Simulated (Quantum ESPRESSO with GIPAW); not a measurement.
## 27Al and 1H NMR of AlH3, calculated

Wanted: NMR shieldings for each site of AlH3.

Main program and level: Quantum ESPRESSO with GIPAW 8.0dev (patched build); DFT, PBEsol, plane-wave PAW (pslibrary 1.0.0 recipes), scalar-relativistic, GIPAW; a patched development version of the program.

**1. Set-up**

It takes space group Fd-3m (No. 227, cubic). Conventional cell: a = 8.979 Å, b = 8.979 Å, c = 8.979 Å, α = 90.00°, β = 90.00°, γ = 90.00°. Nearest to Al lie 6 H at 1.72 Å. H has 2 Al at 1.72 Å nearest. Farther neighbours are not listed.

The cell is a computed entry of the Materials Project; it need not be the form that is stable at ambient conditions.

This structure had its atoms relaxed beforehand (DFT, PBEsol, plane-wave PAW (pslibrary 1.0.0 recipes), Quantum ESPRESSO with GIPAW), starting from the database entry, since shieldings follow bond lengths closely.

**2. The SCF step**

GIPAW is a response on top of the ground state, so the wavefunctions come first. Their errors pass straight into the induced current, hence the tight threshold. No empty states are asked for: the response is solved without them. The mesh has a spacing of 0.25 Å⁻¹ at most. The PAW files were made with ld1.x from the pslibrary 1.0.0 recipes, with GIPAW reconstruction switched on.

scf.in

```
&control
  calculation = 'scf'
  prefix = 'x'
  outdir = './tmp/'
  pseudo_dir = './'
/
&system
  ibrav = 0
  nat = 16
  ntyp = 2
  ecutwfc = 55
  ecutrho = 330
  nbnd = 12
/
&electrons
  conv_thr = 1.0d-10
  mixing_beta = 0.7
  electron_maxstep = 100
/
ATOMIC_SPECIES
  Al 26.982 Al.pbesol-n-kjpaw_psl.1.0.0-gipaw.UPF
  H 1.008 H.pbesol-kjpaw_psl.1.0.0-gipaw.UPF
CELL_PARAMETERS angstrom
  0.00000000 4.48935055 4.48935055
  4.48935055 0.00000000 4.48935055
  4.48935055 4.48935055 0.00000000
ATOMIC_POSITIONS crystal
  Al 0.62500000 0.62500000 0.62500000
  Al 0.62500000 0.62500000 0.12500000
  Al 0.62500000 0.12500000 0.62500000
  Al 0.12500000 0.62500000 0.62500000
  H 0.94777043 0.55222957 0.55222957
  H 0.55222957 0.94777043 0.94777043
  H 0.55222957 0.94777043 0.55222957
  H 0.94777043 0.55222957 0.94777043
  H 0.55222957 0.55222957 0.94777043
  H 0.94777043 0.94777043 0.55222957
  H 0.30222957 0.69777043 0.69777043
  H 0.69777043 0.30222957 0.30222957
  H 0.69777043 0.30222957 0.69777043
  H 0.30222957 0.69777043 0.30222957
  H 0.69777043 0.69777043 0.30222957
  H 0.30222957 0.30222957 0.69777043
K_POINTS automatic
  5 5 5 0 0 0
```

Command:

```
> mpirun -np 4 pw.x -nk 4 -in scf.in > scf.out
```

Log:

```text
using ibrav=0 with symmetry is DISCOURAGED, use correct ibrav instead

     bravais-lattice index     =            0
     lattice parameter (alat)  =      11.9977  a.u.
     unit-cell volume          =    1221.1729 (a.u.)^3
     number of atoms/cell      =           16
     number of atomic types    =            2
     number of electrons       =        24.00
     number of Kohn-Sham states=           12
     kinetic-energy cutoff     =      55.0000  Ry
     charge density cutoff     =     330.0000  Ry
     scf convergence threshold =      1.0E-10
     mixing beta               =       0.7000
     number of iterations used =            8  plain     mixing
     Exchange-correlation= SLA-PW-PSX-PSC
                           (   1   4  10   8   0   0   0)
[...]
Al                3.00    26.98200     Al( 1.00)
     H                 1.00     1.00800     H ( 1.00)

     48 Sym. Ops., with inversion, found (24 have fractional translation)
[...]
number of k points=    10
[...]
Dense  grid:   123429 G-vectors     FFT dimensions: (  72,  72,  72)

     Smooth grid:    67337 G-vectors     FFT dimensions: (  60,  60,  60)

     Initial potential from superposition of free atoms

     starting charge      23.9911, renormalised to      24.0000
     Starting wfcs are   28 randomized atomic wfcs

     Self-consistent Calculation

     iteration #  1     ecut=    55.00 Ry     beta= 0.70
     Davidson diagonalization with overlap
     ethr =  1.00E-02,  avg # of iterations =  2.2

     total energy              =    -167.81736148 Ry
     estimated scf accuracy    <       0.63933224 Ry

     iteration #  2     ecut=    55.00 Ry     beta= 0.70
     Davidson diagonalization with overlap
     ethr =  2.66E-03,  avg # of iterations =  1.0

     total energy              =    -167.84739270 Ry
     estimated scf accuracy    <       0.02321621 Ry

     iteration #  3     ecut=    55.00 Ry     beta= 0.70
     Davidson diagonalization with overlap
     ethr =  9.67E-05,  avg # of iterations =  3.0

     total energy              =    -167.85655931 Ry
     estimated scf accuracy    <       0.00089116 Ry

[...]
total energy              =    -167.85695419 Ry
[...]
iteration #  9     ecut=    55.00 Ry     beta= 0.70
     Davidson diagonalization with overlap
     ethr =  3.57E-12,  avg # of iterations =  6.3

     total energy              =    -167.85695419 Ry
     estimated scf accuracy    <          4.4E-10 Ry

     iteration # 10     ecut=    55.00 Ry     beta= 0.70
     Davidson diagonalization with overlap
     ethr =  1.82E-12,  avg # of iterations =  1.8

     End of self-consistent calculation
     [one-electron energies left out]

!    total energy              =    -167.85695419 Ry
     total all-electron energy =     -1952.568640 Ry
     estimated scf accuracy    <          2.9E-11 Ry

     The total energy is the sum of the following terms:
     one-electron contribution =      -5.65882673 Ry
     hartree contribution      =       9.58034590 Ry
     xc contribution           =     -18.68633890 Ry
     ewald contribution        =     -18.32260894 Ry
     one-center paw contrib.   =    -134.76952553 Ry

     convergence has been achieved in  10 iterations
[...]
JOB DONE.
```

Run time: 24 s. Hardware: 4 MPI ranks of Arm Neoverse V1, shared host; peak memory 0.89 GiB; 97 s of CPU time.

It converged in 10 cycles to an estimated accuracy of 3e-11 Ry, on 10 irreducible k-points.

**3. Shieldings**

A uniform field breaks periodicity, so gipaw.x applies it as a wave of small q and takes the limit. It solves for the first-order states, builds the induced current and gets the field at each nucleus by Biot–Savart; the PAW spheres add what the smooth waves miss near the nuclei. pawproj makes the reconstruction use the PAW data sets' own projectors.

nmr.in

```
&inputgipaw
  job = 'nmr'
  prefix = 'x'
  tmp_dir = './tmp/'
  restart_mode = 'from_scratch'
  verbosity = 'low'
  q_gipaw = 0.01
  spline_ps = .true.
  conv_threshold = 1.0d-11
  use_nmr_macroscopic_shape = .false.
  pawproj(1) = .true.
  pawproj(2) = .true.
/
```

Command:

```
> mpirun -np 4 gipaw.x -in nmr.in > nmr.out
```

Log:

```text
[banner, memory and clock lines left out]
[a note of our patched build left out]

     Parallelizing q-star over 1 images

     IMPORTANT: XC functional enforced from input :
     Exchange-correlation= PBESOL
                           (   1   4  10   8   0   0   0)
     Any further DFT definition will be discarded
     Please, verify this is what you really want

[...]
projs nearly linearly dependent: l=0  n1,n2= 1, 2  s=  0.99970544
[...]
alpha_pv=     18.1699 eV

     spline_ps is .false., expect some extrapolation errors

     q-space interpolation up to    66.00 Rydberg

     GIPAW job: nmr
     NMR macroscopic correction: no
[...]
Computing the magnetic susceptibility     isolve=0    ethr=  0.1000E-10
     Starting from scratch
     k-point #    1 of    10      pool #  1    cpu time:       1.4
[...]
End of magnetic susceptibility calculation

     f-sum rule (1st term):
           -23.9681         -0.0000         -0.0000
            -0.0000        -23.9681         -0.0000
            -0.0000         -0.0000        -23.9681

     f-sum rule (2nd term):
            -0.0235         -0.0000          0.0000
            -0.0000         -0.0235          0.0000
             0.0000          0.0000         -0.0235

     f-sum rule (should be   -23.9896):
           -23.9916         -0.0000         -0.0000
            -0.0000        -23.9916         -0.0000
            -0.0000         -0.0000        -23.9916

[... susceptibilities left out ...]
     Contributions to the NMR chemical shifts: -------------------------------

     Macroscopic shape contribution in ppm:                    0.00
             0.0000          0.0000          0.0000
             0.0000          0.0000          0.0000
             0.0000          0.0000          0.0000

     Core contribution in ppm:

     Atom  1  Al  pos: (  0.883883  0.883883  0.883883)  core sigma:         765.91
     Atom  2  Al  pos: (  0.530330  0.530330  0.883883)  core sigma:         765.91
     Atom  3  Al  pos: (  0.530330  0.883883  0.530330)  core sigma:         765.91
     Atom  4  Al  pos: (  0.883883  0.530330  0.530330)  core sigma:         765.91
     Atom  5  H   pos: (  0.780971  1.060660  1.060660)  core sigma:           0.00
     Atom  6  H   pos: (  1.340350  1.060660  1.060660)  core sigma:           0.00
     Atom  7  H   pos: (  1.060660  0.780971  1.060660)  core sigma:           0.00
     Atom  8  H   pos: (  1.060660  1.340350  1.060660)  core sigma:           0.00
     Atom  9  H   pos: (  1.060660  1.060660  0.780971)  core sigma:           0.00
     Atom 10  H   pos: (  1.060660  1.060660  1.340350)  core sigma:           0.00
     Atom 11  H   pos: (  0.986796  0.707107  0.707107)  core sigma:           0.00
     Atom 12  H   pos: (  0.427417  0.707107  0.707107)  core sigma:           0.00
     Atom 13  H   pos: (  0.707107  0.986796  0.707107)  core sigma:           0.00
     Atom 14  H   pos: (  0.707107  0.427417  0.707107)  core sigma:           0.00
     Atom 15  H   pos: (  0.707107  0.707107  0.986796)  core sigma:           0.00
     Atom 16  H   pos: (  0.707107  0.707107  0.427417)  core sigma:           0.00

     Bare contribution in ppm:

     Atom  1  Al  pos: (  0.883883  0.883883  0.883883)  bare sigma:         -12.04
[...]
Atom  2  Al  pos: (  0.530330  0.530330  0.883883)  bare sigma:         -12.04
[...]
Atom  3  Al  pos: (  0.530330  0.883883  0.530330)  bare sigma:         -12.04
[...]
Atom  4  Al  pos: (  0.883883  0.530330  0.530330)  bare sigma:         -12.04
[...]
Atom  5  H   pos: (  0.780971  1.060660  1.060660)  bare sigma:          21.94
[...]
Atom  6  H   pos: (  1.340350  1.060660  1.060660)  bare sigma:          21.94
[...]
Atom  7  H   pos: (  1.060660  0.780971  1.060660)  bare sigma:          21.94
[...]
Atom  8  H   pos: (  1.060660  1.340350  1.060660)  bare sigma:          21.94
[...]
Atom  9  H   pos: (  1.060660  1.060660  0.780971)  bare sigma:          21.94
[...]
Atom 10  H   pos: (  1.060660  1.060660  1.340350)  bare sigma:          21.94
[...]
Atom 11  H   pos: (  0.986796  0.707107  0.707107)  bare sigma:          21.94
[...]
Atom 12  H   pos: (  0.427417  0.707107  0.707107)  bare sigma:          21.94
[...]
Atom 13  H   pos: (  0.707107  0.986796  0.707107)  bare sigma:          21.94
[...]
Atom 14  H   pos: (  0.707107  0.427417  0.707107)  bare sigma:          21.94
[...]
Atom 15  H   pos: (  0.707107  0.707107  0.986796)  bare sigma:          21.94
[...]
Atom 16  H   pos: (  0.707107  0.707107  0.427417)  bare sigma:          21.94
[...]
Diamagnetic contribution in ppm:

     Atom  1  Al  pos: (  0.883883  0.883883  0.883883)  dia sigma:           2.26
[...]
Atom  2  Al  pos: (  0.530330  0.530330  0.883883)  dia sigma:           2.26
[...]
Atom  3  Al  pos: (  0.530330  0.883883  0.530330)  dia sigma:           2.26
[...]
Atom 14  H   pos: (  0.707107  0.427417  0.707107)  para sigma:           0.00
[...]
Atom 15  H   pos: (  0.707107  0.707107  0.986796)  para sigma:           0.00
[...]
Atom 16  H   pos: (  0.707107  0.707107  0.427417)  para sigma:           0.00
[...]
Paramagnetic US occ-occ contribution in ppm:

     Atom  1  Al  pos: (  0.883883  0.883883  0.883883)  para_oo sigma:           0.04
[...]
Atom  2  Al  pos: (  0.530330  0.530330  0.883883)  para_oo sigma:           0.04
[...]
Atom  3  Al  pos: (  0.530330  0.883883  0.530330)  para_oo sigma:           0.04
[...]
Atom  4  Al  pos: (  0.883883  0.530330  0.530330)  para_oo sigma:           0.04
[...]
Atom  5  H   pos: (  0.780971  1.060660  1.060660)  para_oo sigma:           0.00
[...]
Atom  6  H   pos: (  1.340350  1.060660  1.060660)  para_oo sigma:           0.00
[...]
Atom  7  H   pos: (  1.060660  0.780971  1.060660)  para_oo sigma:           0.00
[...]
Atom  8  H   pos: (  1.060660  1.340350  1.060660)  para_oo sigma:           0.00
[...]
Atom  9  H   pos: (  1.060660  1.060660  0.780971)  para_oo sigma:           0.00
[...]
Atom 10  H   pos: (  1.060660  1.060660  1.340350)  para_oo sigma:           0.00
[...]
Atom 11  H   pos: (  0.986796  0.707107  0.707107)  para_oo sigma:           0.00
[...]
Atom 12  H   pos: (  0.427417  0.707107  0.707107)  para_oo sigma:           0.00
[...]
Atom 13  H   pos: (  0.707107  0.986796  0.707107)  para_oo sigma:           0.00
[...]
Atom 14  H   pos: (  0.707107  0.427417  0.707107)  para_oo sigma:           0.00
[...]
Atom 15  H   pos: (  0.707107  0.707107  0.986796)  para_oo sigma:           0.00
[...]
Atom 16  H   pos: (  0.707107  0.707107  0.427417)  para_oo sigma:           0.00
[...]
Paramagnetic US L_R Q_R contribution in ppm:

     Atom  1  Al  pos: (  0.883883  0.883883  0.883883)  para_lq sigma:           6.84
[...]
Atom  2  Al  pos: (  0.530330  0.530330  0.883883)  para_lq sigma:           6.84
[...]
Atom  3  Al  pos: (  0.530330  0.883883  0.530330)  para_lq sigma:           6.84
[...]
Atom  4  Al  pos: (  0.883883  0.530330  0.530330)  para_lq sigma:           6.84
[...]
Atom  5  H   pos: (  0.780971  1.060660  1.060660)  para_lq sigma:           0.00
[...]
Atom  6  H   pos: (  1.340350  1.060660  1.060660)  para_lq sigma:           0.00
[...]
Atom  7  H   pos: (  1.060660  0.780971  1.060660)  para_lq sigma:           0.00
[...]
Atom  8  H   pos: (  1.060660  1.340350  1.060660)  para_lq sigma:           0.00
[...]
Atom  9  H   pos: (  1.060660  1.060660  0.780971)  para_lq sigma:           0.00
[...]
Atom 10  H   pos: (  1.060660  1.060660  1.340350)  para_lq sigma:           0.00
[...]
Atom 11  H   pos: (  0.986796  0.707107  0.707107)  para_lq sigma:           0.00
[...]
Atom 12  H   pos: (  0.427417  0.707107  0.707107)  para_lq sigma:           0.00
[...]
Atom 13  H   pos: (  0.707107  0.986796  0.707107)  para_lq sigma:           0.00
[...]
Atom 14  H   pos: (  0.707107  0.427417  0.707107)  para_lq sigma:           0.00
[...]
Atom 15  H   pos: (  0.707107  0.707107  0.986796)  para_lq sigma:           0.00
[...]
Atom 16  H   pos: (  0.707107  0.707107  0.427417)  para_lq sigma:           0.00
[...]
Total NMR chemical shifts in ppm: ---------------------------------------
     (adopting the Simpson convention for anisotropy and asymmetry)-----------

     Atom  1  Al  pos: (  0.883883  0.883883  0.883883)  Total sigma:         530.05
           530.0489          1.0466          1.0466
             1.0466        530.0489          1.0466
             1.0466          1.0466        530.0489

     Al      1    anisotropy:      3.14    eta:    0.0000
[...]
Atom  2  Al  pos: (  0.530330  0.530330  0.883883)  Total sigma:         530.05
[... its tensor is left out ...]
     Atom  3  Al  pos: (  0.530330  0.883883  0.530330)  Total sigma:         530.05
[... its tensor is left out ...]
     Atom  4  Al  pos: (  0.883883  0.530330  0.530330)  Total sigma:         530.05
[... its tensor is left out ...]
     Atom  5  H   pos: (  0.780971  1.060660  1.060660)  Total sigma:          22.97
            22.3158         -0.0000         -0.0000
            -0.0000         23.3044          0.7463
            -0.0000          0.7463         23.3044

     H       5    anisotropy:      1.61    eta:    0.2252
[...]
Atom  6  H   pos: (  1.340350  1.060660  1.060660)  Total sigma:          22.97
[... its tensor is left out ...]
     Atom  7  H   pos: (  1.060660  0.780971  1.060660)  Total sigma:          22.97
[... its tensor is left out ...]
     Atom  8  H   pos: (  1.060660  1.340350  1.060660)  Total sigma:          22.97
[... its tensor is left out ...]
     Atom  9  H   pos: (  1.060660  1.060660  0.780971)  Total sigma:          22.97
[... its tensor is left out ...]
     Atom 10  H   pos: (  1.060660  1.060660  1.340350)  Total sigma:          22.97
[... its tensor is left out ...]
     Atom 11  H   pos: (  0.986796  0.707107  0.707107)  Total sigma:          22.97
[... its tensor is left out ...]
     Atom 12  H   pos: (  0.427417  0.707107  0.707107)  Total sigma:          22.97
[... its tensor is left out ...]
     Atom 13  H   pos: (  0.707107  0.986796  0.707107)  Total sigma:          22.97
[... its tensor is left out ...]
     Atom 14  H   pos: (  0.707107  0.427417  0.707107)  Total sigma:          22.97
[... its tensor is left out ...]
     Atom 15  H   pos: (  0.707107  0.707107  0.986796)  Total sigma:          22.97
[... its tensor is left out ...]
     Atom 16  H   pos: (  0.707107  0.707107  0.427417)  Total sigma:          22.97
[... its tensor is left out ...]
```

The job ended after 2.1 min (4 MPI ranks; peak memory 0.55 GiB; 8.6 min of CPU time).

The f-sum rule is met to 0.0020 of 24.0 (0.008 %). Converged shieldings require that this miss be small, but a small miss does not prove them.

From the symmetric part of each tensor, with principal values σ11 ≤ σ22 ≤ σ33: σ_iso is their mean, the span is σ33 − σ11 and the skew 3(σ_iso − σ22)/span. (gipaw.x prints an anisotropy in another convention.)

```
site  atom no.  atoms in cell  σ_iso (ppm)  span (ppm)  skew
  Al         1              4        530.0         3.1  1.00
   H         5             12        22.97        1.73  0.72
```

The macroscopic shape term is switched off. For a spherical sample the valence susceptibility of this run would add about 3 ppm to every site, a rough estimate, since the susceptibility converges slowly and lacks part of the PAW terms. Differences within the crystal don't depend on it, but shieldings of different compounds can't be compared to better than a few ppm without it.

An axis of order three or more runs through Al, so two principal values coincide and the skew is ±1. In this run the largest span is that of Al (site symmetry -3m), with principal values 529.0, 529.0 and 532.1 ppm.

How the isotropic values are made up (ppm). The core part is that of the free atom's core; bare is the current of the smooth valence states; the last two are what the PAW spheres add to the diamagnetic and the paramagnetic current:

```
site   core   bare  reconstruction, dia  reconstruction, para
  Al  765.9  -12.0                  2.3                -226.1
   H    0.0   21.9                  1.0                   0.0
```

27Al also has a quadrupolar coupling here. It is not given: on PAW files the efg job of this gipaw.x leaves out the augmentation charge of neighbouring atoms and can miss by tens of per cent.

**4. From shieldings to shifts**

Spectra are read against a reference compound, and shifts rise as shieldings fall. A slope other than one corrects for the functional's tendency to overstate or understate differences of shielding. For ¹H and ⁷Li, with little paramagnetic shielding, slope and scatter come mostly from geometry, vibration and the shape term.

Shifts follow from reference lines fitted to measured solids with this functional and these files. 27Al bound to N, or without O or F neighbours: δ = (541.4 − σ) / 0.839, zero at aqueous Al3+, fitted to 4 measured values, from AlCl3, AlN, AlP and KAlH4, with a scatter of 2.1 ppm r.m.s., with σ taken with the shape term of a sphere (2.7 ppm here); 1H: δ = (29.71 − σ) / 1.204, zero at TMS, fitted to 11 measured values, from Ca(BH4)2, Ca(OH)2, CsH2PO4, LiBH4, LiH, MgH2, NaH, NaOH and NH4H2PO4, with a scatter of 0.61 ppm r.m.s., with σ taken with the shape term of a sphere (2.7 ppm here). Kinds of site that fitted badly were split off after the misses were seen, so the scatter is that of the points kept.

Covalently bonded atoms count as neighbours within 1.18 times the sum of their radii. Otherwise a cation's neighbours lie within 1.2 times its shortest bond (1.3 for large cations, each anion's radius taken off where they differ), and an anion's are the cations that count it.

```
site  atom no.  atoms in cell  surroundings  bonds (Å)  δ_iso (ppm)
  Al         1              4          AlH6      1.716         10.3
   H         5             12  bound to Al2      1.716         3.32
```

Simulated spectrum, 1H MAS at 60 kHz, 14.1 T (600.3 MHz), lines broadened by 0.5 ppm; rigid lattice, with dipolar and J couplings left out: a single narrow line at 3.32 ppm.

**5. What came out**

| Item | Value |
| --- | --- |
| 27Al shift | 10.3 ppm |
| 1H shift | 3.32 ppm |

27Al has one site (AlH6), with isotropic shift 10.3 ppm. 1H has one site (bound to Al2), with isotropic shift 3.32 ppm. No sound run at another cutoff or mesh is at hand, so convergence rests on the f-sum rule and on experience with these files. Hydrogen's values are less sure: spans of ¹H carry errors of some ppm on PAW files, the bulk susceptibility matters on its narrow scale, and it is treated as a fixed classical nucleus at 0 K. This build of gipaw.x prints that it is not audited and that its numbers are no references by themselves. It also reports spline_ps as false although the input sets it; why was not traced.

[Banner, clock, file and message-heading lines were taken out of the pw.x and gipaw.x logs.]

[Logs are printed without paths, hosts, clocks, repeated set-up lines and the standing remarks that a program may print on its own settings, such as how far it seeks lower states.]

[Hosts, paths, dates, database ids (printed as entryN), source tags and the programs' standing remarks are cut or masked in the printed files.]

[Where no reference line passes its bar on scatter, no shift is given, so a measured shift of this compound may stand uncompared.]
